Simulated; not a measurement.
# Where V_Mg-V_O puts its levels in the gap of MgO (Fm-3m)

Aim: at which Fermi levels does V_Mg-V_O in MgO (Fm-3m) change its charge? The model is a cell of 54 host atoms with 1 Mg and 1 O taken out.

Program: an electronic-structure code. Level of theory: place-levels on r2SCAN runs: charge-transition levels and formation energies with image-charge correction and potential alignment at the atomic sites; PAW set soft_1. Results are calculated unless marked as measured.

**What experiment says.**

“Electronic structure of alkaline earth and post-transition metal oxides” (2009, arxiv:0908.1581) quotes from earlier work for MgO, rocksalt (bulk crystal): band gap (literature experimental gap) 7.83 eV [Literature value based on experiment; other listed experimental values range from 7.7 to …].

**1. Starting point**

The cell holds 52 atoms: 26 Mg and 26 O. Its edges and angles: a = 8.925 Å, b = 8.925 Å, c = 8.925 Å, α = 60.0°, β = 60.0°, γ = 60.0°. It derives from MgO (space group Fm-3m). Nearest the centre at fractional (0.583, 0.583, 0.417): Mg32 at 2.35 Å, Mg44 at 2.35 Å, Mg34 at 2.35 Å, O31 at 2.35 Å, Mg46 at 2.35 Å, O43 at 2.35 Å, O33 at 2.35 Å, O45 at 2.35 Å.

Known beforehand: the electronic dielectric constant, 3.24, and the static one, 10.37, from a response run on this crystal (DFPT, PBEsol) at that run's own cell.

The cell's shortest repeat is 8.9 Å.

**2. The runs of each charge state**

Levels follow from differences of total energies between charge states, each relaxed by itself.

Random displacements of about 0.05 Å break the site symmetry at the start, so that the relaxation can reach a distorted minimum if there is one. Forces are taken at one point at (¼, ¼, ¼). The cell holds 1 electron more than the neutral one, with a uniform background that keeps it neutral on the whole. The electron count is odd, so at least one spin is unpaired; this run locks the moment at 1 μB.

The sampling was tested on the host first: at the k-points planned (1x1x1 shifted 0.25 0.25 0.25) its energy lies 0.020 eV an atom from the dense-mesh value, under the bound of 0.02 eV set for this test; that bounds the host's error, not the defect's.

One of the inputs; charge, spin and start change from state to state.

qm1_M1.relax/input.yaml

```yaml
crystal:
  lattice:
    - [0.0, 6.31124291, 6.31124291]
    - [6.31124291, 0.0, 6.31124291]
    - [6.31124291, 6.31124291, 0.0]
  atoms:
    - { symbol: Mg, position: [0.0, 0.0, 0.0] }
    - { symbol: O, position: [0.16666667, 0.16666667, 0.16666667] }
[... 6 atom lines left out ...]
    - { symbol: Mg, position: [0.0, 0.33333333, 0.33333333] }
    - { symbol: O, position: [0.16666667, 0.5, 0.5] }
[... 5 atom lines left out ...]
    - { symbol: O, position: [0.16666667, 0.83333333, 0.5] }
[... 4 atom lines left out ...]
    - { symbol: Mg, position: [0.33333333, 0.0, 0.33333333] }
    - { symbol: O, position: [0.5, 0.16666667, 0.5] }
[... 3 atom lines left out ...]
    - { symbol: O, position: [0.5, 0.5, 0.16666667] }
[... 1 atom line left out ...]
    - { symbol: Mg, position: [0.33333333, 0.33333333, 0.66666667] }
    - { symbol: O, position: [0.5, 0.5, 0.83333333] }
[... 1 atom line left out ...]
    - { symbol: O, position: [0.5, 0.83333333, 0.16666667] }
    - { symbol: Mg, position: [0.33333333, 0.66666667, 0.33333333] }
    - { symbol: O, position: [0.5, 0.83333333, 0.5] }
    - { symbol: Mg, position: [0.33333333, 0.66666667, 0.66666667] }
[... 4 atom lines left out ...]
    - { symbol: O, position: [0.83333333, 0.16666667, 0.5] }
[... 3 atom lines left out ...]
    - { symbol: O, position: [0.83333333, 0.5, 0.16666667] }
    - { symbol: Mg, position: [0.66666667, 0.33333333, 0.33333333] }
    - { symbol: O, position: [0.83333333, 0.5, 0.5] }
    - { symbol: Mg, position: [0.66666667, 0.33333333, 0.66666667] }
[... 1 atom line left out ...]
    - { symbol: Mg, position: [0.66666667, 0.66666667, 0.0] }
    - { symbol: O, position: [0.83333333, 0.83333333, 0.16666667] }
[... 1 atom line left out ...]
    - { symbol: Mg, position: [0.66666667, 0.66666667, 0.66666667] }
    - { symbol: O, position: [0.83333333, 0.83333333, 0.83333333] }
  host:
    repeats: [3, 3, 3]
    atoms:
      - { symbol: Mg, position: [0.0, 0.0, 0.0] }
      - { symbol: O, position: [0.5, 0.5, 0.5] }
total_charge: -1
basis:
  ecutwfc: 500
  xc_grid: 2
hamiltonian:
  xc: r2scan
  pseudopotentials: { kind: paw, paw: { folder: soft_1 } }
kpoints:
  mp_grid: { grid: [1, 1, 1], shift: [0.25, 0.25, 0.25] }
magnetization:
  spin_polarized: true
  initial_magnetization: 1
  spin_locking: { lock_magnetization: hard }
scf:
  occupations: { method: fixed }
  max_iter: 60
output:
  forces: true
  charged_corrections:
    epsilon: 3.24
    static_epsilon: 10.37
    defect_position: [0.583333, 0.583333, 0.416667]
relax:
  f_tol: 0.02
  max_steps: 80
  random_displacement: { amplitude: 0.05, seed: 3367 }
checkpoint:
  write: "../qm1_M1.relax.run"
  compress: false
  write_wavefunctions: true
  write_every: 100000
```

Run with:

```sh
$ dft run input.yaml --threads 4 --pin off --max-ram 7536MiB --backend cpu --events-out ev --progress --plain --runs-dir out
```

Defect states can disperse in a cell of this size, so the energy is taken again at a 2×2×2 shifted mesh, on the relaxed structure.

The run of this state that the levels use, under r2SCAN:

qm1_M1.point/input.yaml

```yaml
crystal:
  checkpoint: "../qm1_M1.relax.run"
  host: checkpoint
total_charge: -1
basis:
  ecutwfc: 500
  xc_grid: 2
hamiltonian:
  xc: r2scan
  pseudopotentials: { kind: paw, paw: { folder: soft_1 } }
kpoints:
  mp_grid: { grid: [2, 2, 2], shift: [0.5, 0.5, 0.5] }
magnetization:
  spin_polarized: true
  initial_magnetization: 1
  spin_locking: { lock_magnetization: hard }
scf:
  occupations: { method: fermi_dirac, width: 0.01 }
  max_iter: 60
output:
  forces: true
  eigenvalues: true
  charged_corrections:
    epsilon: 3.24
    static_epsilon: 10.37
    defect_position: [0.583333, 0.583333, 0.416667]
  eigenstates: { localisation: true }
  populations: true
  efg: {}
checkpoint:
  read: "../qm1_M1.relax.run"
  write: "../qm1_M1.point.run"
  compress: false
  write_wavefunctions: false
  write_every: 100000
```

Relaxations under r2SCAN at one point at (¼, ¼, ¼); times on 4 threads of Intel Xeon Platinum 8259CL at 2.50GHz (Skylake/Cascade Lake), shared host:

```tsv
charge	moment (μB)	occupations	outcome	steps	largest displacement against the far atoms (Å)	time
−1	1	fixed	converged	5	0.13	2.2 min
0	0	fixed	converged	5	0.19	60 s
0	2	fixed	converged	6	0.13	5 min
+1	1	fixed	converged	7	0.19	5.3 min
```

Single points under r2SCAN at a 2×2×2 shifted mesh; times on 4 threads of Intel Xeon Platinum 8259CL at 2.50GHz (Skylake/Cascade Lake), shared host:

```tsv
charge	moment (μB)	occupations	outcome	time
−1	1	fermi-dirac	converged	2.3 min
0	0	fermi-dirac	converged	62 s
0	2	fermi-dirac	converged	3.8 min
+1	1	fermi-dirac	converged	3.3 min
```

Distances (Å) from the ideal centre to the nearest atoms after relaxation with r2SCAN:

```tsv
charge	moment (μB)	1.	2.	3.	4.	5.	6.
−1	1	Mg 2.40	Mg 2.41	Mg 2.41	Mg 2.41	O 2.46	O 2.46
0	0	O 2.45	O 2.45	O 2.46	O 2.46	Mg 2.49	Mg 2.50
0	2	Mg 2.40	Mg 2.40	Mg 2.40	Mg 2.41	O 2.45	O 2.45
+1	1	O 2.45	O 2.45	O 2.46	O 2.46	Mg 2.49	Mg 2.49
```

**3. Placing the levels, r2SCAN**

A charged cell interacts with its images and the background, and its potential has another zero than the host's. place-levels removes the first by a point-charge model, screened by the static dielectric constant since the ions have relaxed around the charge, and the second by comparing potentials at atoms far from the defect.

The host is a run of the defect-free crystal in the same cutoffs, grids and k-points, so that basis and sampling errors cancel in part in the differences. The host is run in a cell of 2 atoms on a matching mesh. Its band edges are searched through the zone by a band path, so the gap is smaller than, or equal to, that on the mesh. Chemical potentials are energies per atom of Mg (hcp) and O (O2 molecule), run with the same functional and cutoff.

levels.point.yaml

```yaml
host:
  run: host.point.run
states: [qm1_M1.point.run, q0.point.run, q0_M2.point.run, qp1_M1.point.run]
geometry_from:
  qm1_M1.point.run: qm1_M1.relax.run
  q0.point.run: q0.relax.run
  q0_M2.point.run: q0_M2.relax.run
  qp1_M1.point.run: qp1_M1.relax.run
chemical_potentials:
  Mg:
    energy: -1926.407918
    dataset: "<sha256 of the dataset>"
  O:
    energy: -565.989614
    dataset: <sha256 of the dataset>
epsilon: 3.24
static_epsilon: 10.37
vertical:
  - { from: qm1_M1.point.run, to: qm1_M1.point_neutral.run }
  - { from: qp1_M1.point.run, to: qp1_M1.point_neutral.run }
```

Run with:

```sh
$ dft place-levels levels.point.yaml -- --threads 4 --pin off --max-ram 7536MiB
```

Numbers of over 12 decimals in the logs are rounded to 6 here.

What it wrote:

```text
[... repeated set-up lines and file paths are left out, and long positions are rounded to six places ...]
(+1/0) 0.009 eV beneath the valence edge (-0.035 eV without the band-filling correction), in the valence band
(0/-1) 3.026 eV above the valence edge, 2.652 eV under the conduction edge
formation energy of charge +1: +10.141 eV with the Fermi level at the valence edge
formation energy of charge 0: +10.131 eV with the Fermi level at the valence edge
formation energy of charge -1: +13.157 eV with the Fermi level at the valence edge
vertical -1 to 0: no energy, since no alignment is typed
  the change from vertical[0].from (qm1_M1.point.run) to vertical[0].to (qm1_M1.point_neutral.run): by its potential at epsilon 3.24 it stands at 0.478 0.479 0.521, with an rms radius of about 1.0 Å (0.6 0.6 0.6 Å across the planes of the cell's vectors); [...]
vertical +1 to 0: no energy, since no alignment is typed
  the change from vertical[1].from (qp1_M1.point.run) to vertical[1].to (qp1_M1.point_neutral.run): by its potential at epsilon 3.24 it stands at 0.821 0.818 0.217, with an rms radius of about 2.6 Å (1.4 1.4 1.7 Å across the planes of the cell's vectors); [...]
  edges by r2scan, gap 5.678 eV; the host is sampled to repeats of 17.85 Å
  the defect's cells are sampled to repeats of 17.85 Å, like sampling
  charge +1: -64959.8304 eV with its correction of -0.322 eV, at epsilon 10.37, aligned at sites: -0.5745 eV, mean over 10 atomic sites at or beyond 4.46 Å from the defect at [0.5833, 0.5833, 0.4167], with +0.000000 for the charge's moments and without [...]
  states[3] (qp1_M1.point.run): levels filled in part (TS 0.004 eV): its energy is of no whole electron's
  charge 0: +0.000 eV for its dipole among its images, +5.350 omitted
  charge -1: -64941.4701 eV with its correction of +0.750 eV, at epsilon 10.37, aligned at sites: -0.4975 eV, mean over 10 atomic sites at or beyond 4.46 Å from the defect at [0.5833, 0.5833, 0.4167], with +0.000000 for the charge's moments and without [...]
  charge 0: states[2] (q0_M2.point.run) stands 2.660 eV higher, with a moment of 2.00 μB against 0.00
  states[2] (q0_M2.point.run): levels filled in part (TS 0.005 eV): its energy is of no whole electron's
  of states[3] (qp1_M1.point.run): it parts from the run at its places by a charge that spreads by about 1.7 Å along one vector (1.3 Å or more is wide), by its potential at epsilon 3.24, taken for that of held ions (one typed too small widens it), where the [...]
  of states[1] (q0.point.run): its alignment with the host at atomic sites is doubtful: the cell is too small to show whether the defect's potential has decayed: take a larger one; [...]
  of states[0] (qm1_M1.point.run): its alignment with the host at atomic sites is doubtful: the cell is too small to show whether the defect's potential has decayed: take a larger one; [...]
  of states[2] (q0_M2.point.run): its alignment with the host at atomic sites is doubtful: the cell is too small to show whether the defect's potential has decayed: take a larger one; [...]
  of vertical[0].from (qm1_M1.point.run): stability_check_not_made
  vertical[1].from (qp1_M1.point.run): levels filled in part (TS 0.004 eV): its energy is of no whole electron's
  of vertical[1].from (qp1_M1.point.run): stability_check_not_made; [...]
```

Run time: 0.81 s. Hardware: 4 threads of Intel Xeon Platinum 8259CL at 2.50GHz (Skylake/Cascade Lake), shared host.

Under r2SCAN the gap is 5.68 eV, (+1/0) -0.01 (outside the gap) (with band filling), (0/−1) 3.03 eV.

Levels between the charges placed, in eV above the valence top:

```tsv
	gap (eV)	(+1/0)	(0/−1)
r2SCAN	5.68	-0.01	3.03
```

Corrections by state:

```tsv
charge	moment (μB)	image terms and alignment (eV)	band filling (eV)	ε used	over the lowest of its charge, as the program ranks them, band filling apart (eV)
+1	1.0	-0.322	-0.025	10.37	0.000
0	0.0	0.000	-	-	0.000
−1	1.0	0.750	-	10.37	0.000
0	2.0	0.000	-	-	2.660
```

The charged structures listed were also run neutral, and place-levels reads from each pair, by the potential or the spins, how wide the charge is by which they differ; that can be the carrier of either run.

```tsv
charge	rms radius (Å)	spread where it is widest against the cell (Å)	wide from (Å)	reading
+1	2.6	1.70	1.26	wide
−1	1.0	0.58	1.26	narrow
```

The neutral runs of these pairs need not share the spin of the lowest neutral state, and very wide values only mean spread over the cell.

From the program's caveats on the states, each cut to its opening words:

- charge +1 (1 μB): it parts from the run at its places by a charge that spreads by about 1.7 Å along one vector (1.3 Å or more is wide), by its potential at epsilon 3.24, taken [...]
- charge +1 (1 μB): a band-filling correction moves a carrier to the host's band edge, which changes its energy by -0.025 eV
- charge +1 (1 μB), 0, −1 (1 μB), 0 (2 μB): its alignment with the host at atomic sites is doubtful: the cell is too small to show whether the defect's potential has decayed: take a larger one
- charge +1 (1 μB): the host's ions (past the first shell or, of a walk that freed a part, those that it held) aren't shown at rest: they stand up to 0.151 Å off their sites, 0.98 [...]
- charge +1 (1 μB): the far atoms show a dipole or second moment of the defect's charge, for which the correction takes or leaves out 2.558 eV: further moments aren't read, and [...]
- charge +1 (1 μB), −1 (1 μB), 0 (2 μB): flagged: stability check not made
- charge 0: the far atoms show a dipole or second moment of the defect's charge, for which the correction takes or leaves out 5.35 eV: further moments aren't read, and the [...]
- charge −1 (1 μB): the far atoms show a dipole or second moment of the defect's charge, for which the correction takes or leaves out 2.863 eV: further moments aren't read, and [...]
- charge 0 (2 μB): the far atoms show a dipole or second moment of the defect's charge, for which the correction takes or leaves out 1.128 eV: further moments aren't read, and [...]
- charge 0 (2 μB): its moments are held at its close (magnetization.spin_locking), by a field of 1.208 eV a Bohr magneton, and its energy and levels are of the state that this [...]

The host's formation energy from the elements is -2.963 eV per atom; it sets how far the chemical potentials can move.

Limit set by the element alone; other compounds of these elements are not counted. Chemical potentials from the elements' reference states: Mg 0.00 eV, O -5.93 eV. Formation energies (Mg-rich), with the Fermi level at the valence top and at the conduction bottom (gap 5.68 eV):

```tsv
charge	at valence top (eV)	at conduction bottom (eV)	correction included (eV)
+1	4.22	9.89	-0.35
0	4.21	4.21	0.00
−1	7.23	1.55	0.75
```

```csv
Fermi level (eV),lowest formation energy (eV)
0.00,4.21
0.52,4.21
1.03,4.21
1.55,4.21
2.06,4.21
2.58,4.21
3.10,4.13
3.61,3.62
4.13,3.10
4.65,2.59
5.16,2.07
5.68,1.55
```

Limit set by the element alone; other compounds of these elements are not counted. Chemical potentials from the elements' reference states: O 0.00 eV, Mg -5.93 eV. Formation energy by charge state (O-rich; gap 5.68 eV):

```tsv
charge	at valence top (eV)	at conduction bottom (eV)	correction included (eV)
+1	4.22	9.89	-0.35
0	4.21	4.21	0.00
−1	7.23	1.55	0.75
```

| Fermi level (eV) | lowest formation energy (eV) |
| --- | --- |
| 0.00 | 4.21 |
| 0.52 | 4.21 |
| 1.03 | 4.21 |
| 1.55 | 4.21 |
| 2.06 | 4.21 |
| 2.58 | 4.21 |
| 3.10 | 4.13 |
| 3.61 | 3.62 |
| 4.13 | 3.10 |
| 4.65 | 2.59 |
| 5.16 | 2.07 |
| 5.68 | 1.55 |

(Part 1 of 2 ends here.)

[Logs are printed without paths, hosts, clocks, repeated set-up lines and the standing remarks that a program may print on its own settings, such as how far it seeks lower states.]

[Hosts, paths, dates, database ids (printed as entryN), source tags and the programs' standing remarks are cut or masked in the printed files.]

[Where a table of states has a column of steps, it counts the stored structures, which are thinned; the runs took as many ionic steps or more.]

[A defect's name tells the site on which it was built; relaxed atoms can leave that site.]

[For some hosts the program warned that the k-mesh of the response run may be too coarse for force constants and the static dielectric constant; such warnings are not shown here.]
